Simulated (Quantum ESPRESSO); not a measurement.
**E(θ) between the sublattices of MnPd**

Wanted: bilinear and biquadratic couplings of MnPd from constrained non-collinear runs.

Program: Quantum ESPRESSO 7.5. Level of theory: LDA; plane waves with GBRV 1.5 LDA potentials, no spin-orbit coupling. Results are calculated unless marked as measured.

## (1) Starting point

The structure is tetragonal, space group P4/mmm (No. 123). Conventional cell: a = 2.877 Å, b = 2.877 Å, c = 3.585 Å, α = 90.00°, β = 90.00°, γ = 90.00°. Nearest to Mn lie 8 Pd at 2.71 Å and 4 Mn at 2.88 Å. Nearest to Pd lie 8 Mn at 2.71 Å and 4 Pd at 2.88 Å. Farther neighbours are not listed.

As a file:

```cif
data_structure
_symmetry_space_group_name_H-M 'P4/mmm'
_symmetry_Int_Tables_number 123
_cell_length_a 2.8770
_cell_length_b 2.8770
_cell_length_c 3.5850
_cell_angle_alpha 90.000
_cell_angle_beta 90.000
_cell_angle_gamma 90.000
_cell_volume 29.67
loop_
_atom_site_label
_atom_site_type_symbol
_atom_site_symmetry_multiplicity
_atom_site_Wyckoff_symbol
_atom_site_fract_x
_atom_site_fract_y
_atom_site_fract_z
_atom_site_occupancy
Mn1 Mn 1 a 0.00000 0.00000 0.00000 1
Pd1 Pd 1 d 0.50000 0.50000 0.50000 1
```

The cell comes from the Crystallography Open Database.

## (2) The collinear order that defines the sublattices

Typed as antiferro q=(0,1/2,0) +-. The wavevector q is in fractions of the reciprocal vectors of the crystal's primitive cell, as the cells of these inputs are built from it; moments change sign between cells as cos(2π q·R).

pw.in reads:

```
&CONTROL
  calculation = 'scf'
  prefix = 'pwscf'
  outdir = './tmp'
  pseudo_dir = './pseudo'
  disk_io = 'nowf'
/
&SYSTEM
  ibrav = 0
  celldm(1) = 8
  nat = 4
  ntyp = 3
  ecutwfc = 34
  ecutrho = 238
  nbnd = 41
  occupations = 'smearing'
  smearing = 'fd'
  degauss = 0.00734986
  nspin = 2
  starting_magnetization(1) = 0.2333
  starting_magnetization(2) = -0.2333
  starting_magnetization(3) = 0
/
&ELECTRONS
  conv_thr = 4d-08
  electron_maxstep = 150
  mixing_beta = 0.3
/
ATOMIC_SPECIES
Mn1    54.9380 mn_lda_v1.5.uspp.F.UPF
Mn2    54.9380 mn_lda_v1.5.uspp.F.UPF
Pd    106.4200 pd_lda_v1.4.uspp.F.UPF
CELL_PARAMETERS alat
   0.6795927575685    0.0000000000000    0.0000000000000
   0.0000000000000    1.3591855151371    0.0000000000000
   0.0000000000000    0.0000000000000    0.8468335195979
ATOMIC_POSITIONS crystal
Mn1     0.0000000000    0.0000000000    0.0000000000
Mn2     0.0000000000    0.5000000000    0.0000000000
Pd      0.5000000000    0.2500000000    0.5000000000
Pd      0.5000000000    0.7500000000    0.5000000000
K_POINTS automatic
6 3 6 0 0 0
```

Run with:

```bash
> OMP_NUM_THREADS=1 mpirun -n 4 pw.x -nk 4 -in pw.in > pw.out
```

Log:

```text
Program PWSCF v.7.5 starts

     Message from routine setup:
     using ibrav=0 with symmetry is DISCOURAGED, use correct ibrav instead

     K-points division:     npool     =       4
     Subspace diagonalization in iterative solution of the eigenvalue problem:

     G-vector sticks info
     --------------------
     sticks:   dense  smooth     PW     G-vecs:    dense   smooth      PW
     Sum        1123     645    205                24903    10713    1959

     Using Slab Decomposition

     bravais-lattice index     =            0
     lattice parameter (alat)  =       8.0000  a.u.
     unit-cell volume          =     400.4935 (a.u.)^3
     number of atoms/cell      =            4
     number of atomic types    =            3
     number of electrons       =        62.00
     number of Kohn-Sham states=           41
     kinetic-energy cutoff     =      34.0000  Ry
     charge density cutoff     =     238.0000  Ry
     scf convergence threshold =      4.0E-08
     mixing beta               =       0.3000
     number of iterations used =            8  plain     mixing
     Exchange-correlation=  SLA  PZ   NOGX NOGC
                           (   1   1   0   0   0   0   0)

     celldm(1)=   8.000000  celldm(2)=   0.000000  celldm(3)=   0.000000
     celldm(4)=   0.000000  celldm(5)=   0.000000  celldm(6)=   0.000000

     crystal axes: (cart. coord. in units of alat)
               a(1) = (   0.679593   0.000000   0.000000 )
               a(2) = (   0.000000   1.359186   0.000000 )
               a(3) = (   0.000000   0.000000   0.846834 )

     reciprocal axes: (cart. coord. in units 2 pi/alat)
               b(1) = (  1.471469  0.000000  0.000000 )
               b(2) = (  0.000000  0.735735  0.000000 )
               b(3) = (  0.000000  0.000000  1.180870 )

     PseudoPot. # 1 for Mn read from file:
     mn_lda_v1.5.uspp.F.UPF
     Pseudo is Ultrasoft + core correction, Zval = 15.0
     Generated by new atomic code, or converted to UPF format
     Using radial grid of  859 points,  6 beta functions with:
                l(1) =   0
                l(2) =   0
                l(3) =   1
                l(4) =   1
                l(5) =   2
                l(6) =   2
     Q(r) pseudized with  8 coefficients,  rinner =    0.950   0.950   0.950
                                                       0.950   0.950

     PseudoPot. # 2 for Mn read from file:
     mn_lda_v1.5.uspp.F.UPF
     Pseudo is Ultrasoft + core correction, Zval = 15.0
     Generated by new atomic code, or converted to UPF format
     Using radial grid of  859 points,  6 beta functions with:
                l(1) =   0
                l(2) =   0
                l(3) =   1
                l(4) =   1
                l(5) =   2
                l(6) =   2
     Q(r) pseudized with  8 coefficients,  rinner =    0.950   0.950   0.950
                                                       0.950   0.950

     PseudoPot. # 3 for Pd read from file:
     pd_lda_v1.4.uspp.F.UPF
     Pseudo is Ultrasoft + core correction, Zval = 16.0
     Generated by new atomic code, or converted to UPF format
     Using radial grid of  887 points,  6 beta functions with:
                l(1) =   0
                l(2) =   0
                l(3) =   1
                l(4) =   1
                l(5) =   2
                l(6) =   2
     Q(r) pseudized with  8 coefficients,  rinner =    1.130   1.130   1.130
                                                       1.130   1.130

     atomic species   valence    mass     pseudopotential
     Mn1              15.00    54.93800     Mn( 1.00)
     Mn2              15.00    54.93800     Mn( 1.00)
     Pd               16.00   106.42000     Pd( 1.00)

     Starting magnetic structure
     atomic species   magnetization
     Mn1             0.233
     Mn2            -0.233
     Pd              0.000

      8 Sym. Ops., with inversion, found

   Cartesian axes

     site n.     atom                  positions (alat units)
         1        Mn1    tau(   1) = (   0.0000000   0.0000000   0.0000000  )
         2        Mn2    tau(   2) = (   0.0000000   0.6795928   0.0000000  )
         3        Pd     tau(   3) = (   0.3397964   0.3397964   0.4234168  )
         4        Pd     tau(   4) = (   0.3397964   1.0193891   0.4234168  )

     number of k points=    32  Fermi-Dirac smearing, width (Ry)=  0.0073
                       cart. coord. in units 2pi/alat
        k(    1) = (   0.0000000   0.0000000   0.0000000), wk =   0.0092593
        k(    2) = (   0.0000000   0.0000000   0.1968116), wk =   0.0185185
        k(    3) = (   0.0000000   0.0000000   0.3936232), wk =   0.0185185
        k(    4) = (   0.0000000   0.0000000  -0.5904348), wk =   0.0092593
        k(    5) = (   0.0000000   0.2452449   0.0000000), wk =   0.0185185
        [... 27 further k-points ...]

     Dense  grid:    24903 G-vectors     FFT dimensions: (  27,  54,  36)

     Smooth grid:    10713 G-vectors     FFT dimensions: (  24,  45,  25)

     Check: negative core charge=   -0.000021
     Generating pointlists ...
     new r_m :   0.2642 (alat units)  2.1136 (a.u.) for type    1
     new r_m :   0.2642 (alat units)  2.1136 (a.u.) for type    2
     new r_m :   0.2642 (alat units)  2.1136 (a.u.) for type    3

     Initial potential from superposition of free atoms

     starting charge      59.9999, renormalised to      62.0000

     negative rho (up, down):  7.278E-02 7.278E-02
     Starting wfcs are   50 randomized atomic wfcs

     Self-consistent Calculation

     iteration #  1     ecut=    34.00 Ry     beta= 0.30
     Davidson diagonalization with overlap
     ethr =  1.00E-02,  avg # of iterations =  2.1

     negative rho (up, down):  7.225E-02 7.225E-02

     total energy              =    -817.97732587 Ry
     estimated scf accuracy    <       8.14542706 Ry

     total magnetization       =     0.00 Bohr mag/cell
     absolute magnetization    =     5.33 Bohr mag/cell

     iteration #  2     ecut=    34.00 Ry     beta= 0.30
     Davidson diagonalization with overlap
     ethr =  1.00E-02,  avg # of iterations =  2.0

     negative rho (up, down):  7.325E-02 7.325E-02

     total energy              =    -818.95645352 Ry
     estimated scf accuracy    <       7.42056434 Ry

     total magnetization       =     0.00 Bohr mag/cell
     absolute magnetization    =     5.04 Bohr mag/cell

     iteration #  3     ecut=    34.00 Ry     beta= 0.30
     Davidson diagonalization with overlap
     ethr =  1.00E-02,  avg # of iterations =  2.0

     negative rho (up, down):  7.344E-02 7.344E-02

     total energy              =    -819.91158257 Ry
     estimated scf accuracy    <       0.24678245 Ry

     total magnetization       =     0.00 Bohr mag/cell
     absolute magnetization    =     7.16 Bohr mag/cell

     [... further iterations left out ...]

     iteration # 10     ecut=    34.00 Ry     beta= 0.30
     Davidson diagonalization with overlap
     ethr =  3.74E-07,  avg # of iterations =  2.0

     negative rho (up, down):  7.442E-02 7.442E-02

     total energy              =    -819.96230031 Ry
     estimated scf accuracy    <       0.00000676 Ry

     total magnetization       =    -0.00 Bohr mag/cell
     absolute magnetization    =     7.93 Bohr mag/cell

     iteration # 11     ecut=    34.00 Ry     beta= 0.30
     Davidson diagonalization with overlap
     ethr =  1.09E-08,  avg # of iterations =  2.4

     negative rho (up, down):  7.441E-02 7.441E-02

     total energy              =    -819.96230238 Ry
     estimated scf accuracy    <       0.00000096 Ry

     total magnetization       =    -0.00 Bohr mag/cell
     absolute magnetization    =     7.93 Bohr mag/cell

     iteration # 12     ecut=    34.00 Ry     beta= 0.30
     Davidson diagonalization with overlap
     ethr =  1.55E-09,  avg # of iterations =  1.6

     negative rho (up, down):  7.441E-02 7.441E-02

     total energy              =    -819.96230247 Ry
     estimated scf accuracy    <       0.00000017 Ry

     total magnetization       =     0.00 Bohr mag/cell
     absolute magnetization    =     7.93 Bohr mag/cell

     iteration # 13     ecut=    34.00 Ry     beta= 0.30
     Davidson diagonalization with overlap
     ethr =  2.80E-10,  avg # of iterations =  2.0

     negative rho (up, down):  7.441E-02 7.441E-02

     Magnetic moment per site  (integrated on atomic sphere of radius R)
     atom   1 (R=0.264)  charge= 13.5626  magn=  3.7118
     atom   2 (R=0.264)  charge= 13.5626  magn= -3.7118
     atom   3 (R=0.264)  charge= 14.3714  magn=  0.0000
     atom   4 (R=0.264)  charge= 14.3714  magn=  0.0000

     End of self-consistent calculation

     [... lines left out ...]
     the Fermi energy is    16.4551 ev

!    total energy              =    -819.96230251 Ry
     estimated scf accuracy    <          2.0E-09 Ry
     smearing contrib. (-TS)   =      -0.00470309 Ry
     internal energy E=F+TS    =    -819.95759942 Ry

     The total energy is F=E-TS. E is the sum of the following terms:
     one-electron contribution =    -292.90517021 Ry
     hartree contribution      =     185.77859930 Ry
     xc contribution           =    -114.80625827 Ry
     ewald contribution        =    -598.02477024 Ry

     total magnetization       =     0.00 Bohr mag/cell
     absolute magnetization    =     7.93 Bohr mag/cell

     convergence has been achieved in  13 iterations

=------------------------------------------------------------------------------=
   JOB DONE.
=------------------------------------------------------------------------------=
```

Elapsed: 19 s, on 4 MPI ranks of Arm Neoverse V2, shared host; peak memory 0.38 GiB; 75 s of CPU time.

Spin moment in the atom's sphere by atom:

| atom | spin moment in the atom's sphere (μB) |
| --- | --- |
| Mn1 | 3.71 |
| Mn2 | -3.71 |
| Pd3 | 0.00 |
| Pd4 | 0.00 |

Read from the output:

| Item | Value |
| --- | --- |
| smearing term TS | 0.06399 eV |
| magnetization | 0 μB |
| absolute magnetization | 7.929 μB |
| final state | antiferromagnetic |

Spin density in the bc plane at fractional x = 0.000, with atoms of Mn within 0.2 Å of it.

Ten even steps from '0' (-5.4 e/Å³) to '9' (5.4 e/Å³), each cell a mean:
```
8655444113445558
5555444444445555
5555444444445555
5544554444554455
5444555445554445
5555444444445555
5555444444445555
6555444334445556
9655443003445569
```
Columns run along b (5.8 Å), rows up along c (3.6 Å). Atoms in or near the plane, at fractional coordinates: Mn at (0.00, 0.00), Mn at (0.50, 0.00).

Valence density in the bc plane at fractional x = 0.000, with atoms of Mn within 0.2 Å of it. It is the smooth field of the valence electrons, not physical close to the nuclei.

Ten steps, logarithmic in the rise over the least value, from '0' (0 e/Å³) to '9' (16 e/Å³), each cell a mean:
```
9730026997300269
5310012553100125
1100000111000001
0001100000011000
0001100000011000
0000000000000000
2110001221100012
8520014785200147
9830027998300279
```
Columns run along b (5.8 Å), rows up along c (3.6 Å). Atoms in or near the plane, at fractional coordinates: Mn at (0.00, 0.00), Mn at (0.50, 0.00).

## (3) The parallel state in the same cell

This run has no penalty. It is needed because the penalty of the later runs acts on every atom: an induced moment is typed with its parallel value times cos(θ/2) along z and its opposed value times sin(θ/2) along x, rounded to 0.01 μB.

pw.in reads:

```
&CONTROL
  calculation = 'scf'
  prefix = 'pwscf'
  outdir = './tmp'
  pseudo_dir = './pseudo'
  disk_io = 'nowf'
/
&SYSTEM
  ibrav = 0
  celldm(1) = 8
  nat = 4
  ntyp = 2
  ecutwfc = 34
  ecutrho = 238
  nbnd = 44
  occupations = 'smearing'
  smearing = 'fd'
  degauss = 0.00734986
  nspin = 2
  starting_magnetization(1) = 0.2333
  starting_magnetization(2) = 0
/
&ELECTRONS
  conv_thr = 4d-08
  electron_maxstep = 150
  mixing_beta = 0.3
/
ATOMIC_SPECIES
Mn     54.9380 mn_lda_v1.5.uspp.F.UPF
Pd    106.4200 pd_lda_v1.4.uspp.F.UPF
CELL_PARAMETERS alat
   0.6795927575685    0.0000000000000    0.0000000000000
   0.0000000000000    1.3591855151371    0.0000000000000
   0.0000000000000    0.0000000000000    0.8468335195979
ATOMIC_POSITIONS crystal
Mn      0.0000000000    0.0000000000    0.0000000000
Mn      0.0000000000    0.5000000000    0.0000000000
Pd      0.5000000000    0.2500000000    0.5000000000
Pd      0.5000000000    0.7500000000    0.5000000000
K_POINTS automatic
6 3 6 0 0 0
```

Log:

```text
     [... lines left out ...]
Program PWSCF v.7.5 starts
     [... lines left out ...]
     number of atoms/cell      =            4
     [... lines left out ...]
     number of electrons       =        62.00
     number of Kohn-Sham states=           44
     kinetic-energy cutoff     =      34.0000  Ry
     charge density cutoff     =     238.0000  Ry
     scf convergence threshold =      4.0E-08
     [... lines left out ...]
      8 Sym. Ops., with inversion, found
     [... lines left out ...]
     number of k points=    32  Fermi-Dirac smearing, width (Ry)=  0.0073
     [... lines left out ...]
     iteration # 13     ecut=    34.00 Ry     beta= 0.30
     [... lines left out ...]
     Magnetic moment per site  (integrated on atomic sphere of radius R)
     atom   1 (R=0.264)  charge= 13.5655  magn=  3.7657
     atom   2 (R=0.264)  charge= 13.5655  magn=  3.7657
     atom   3 (R=0.264)  charge= 14.3755  magn=  0.3684
     atom   4 (R=0.264)  charge= 14.3755  magn=  0.3684
     [... lines left out ...]
     the Fermi energy is    16.4574 ev
!    total energy              =    -819.94140176 Ry
     estimated scf accuracy    <          3.2E-09 Ry
     smearing contrib. (-TS)   =      -0.00716477 Ry
     [... lines left out ...]
     total magnetization       =     8.56 Bohr mag/cell
     absolute magnetization    =     8.63 Bohr mag/cell
     convergence has been achieved in  13 iterations
```

The job ended after 19 s (4 MPI ranks; peak memory 0.37 GiB; 77 s of CPU time).

Spin moment in the atom's sphere by atom:

| atom | spin moment in the atom's sphere (μB) |
| --- | --- |
| Mn1 | 3.77 |
| Mn2 | 3.77 |
| Pd3 | 0.37 |
| Pd4 | 0.37 |

Numbers from this step:

```
smearing term TS       : 0.09748 eV
magnetization          : 8.557 μB
absolute magnetization : 8.634 μB
final state            : ferromagnetic
```

[end of part 1 of 3]

[Logs and program files are shortened in this print: banners, set-up blocks, solver, clock and traceback lines can be left out without a mark of their own.]

[Logs are printed without paths, hosts, clocks, repeated set-up lines and the standing remarks that a program may print on its own settings, such as how far it seeks lower states.]

[Hosts, paths, dates, database ids (printed as entryN), source tags and the programs' standing remarks are cut or masked in the printed files.]

[Where a cell is said to come from a database of computed structures, the database is the Materials Project.]
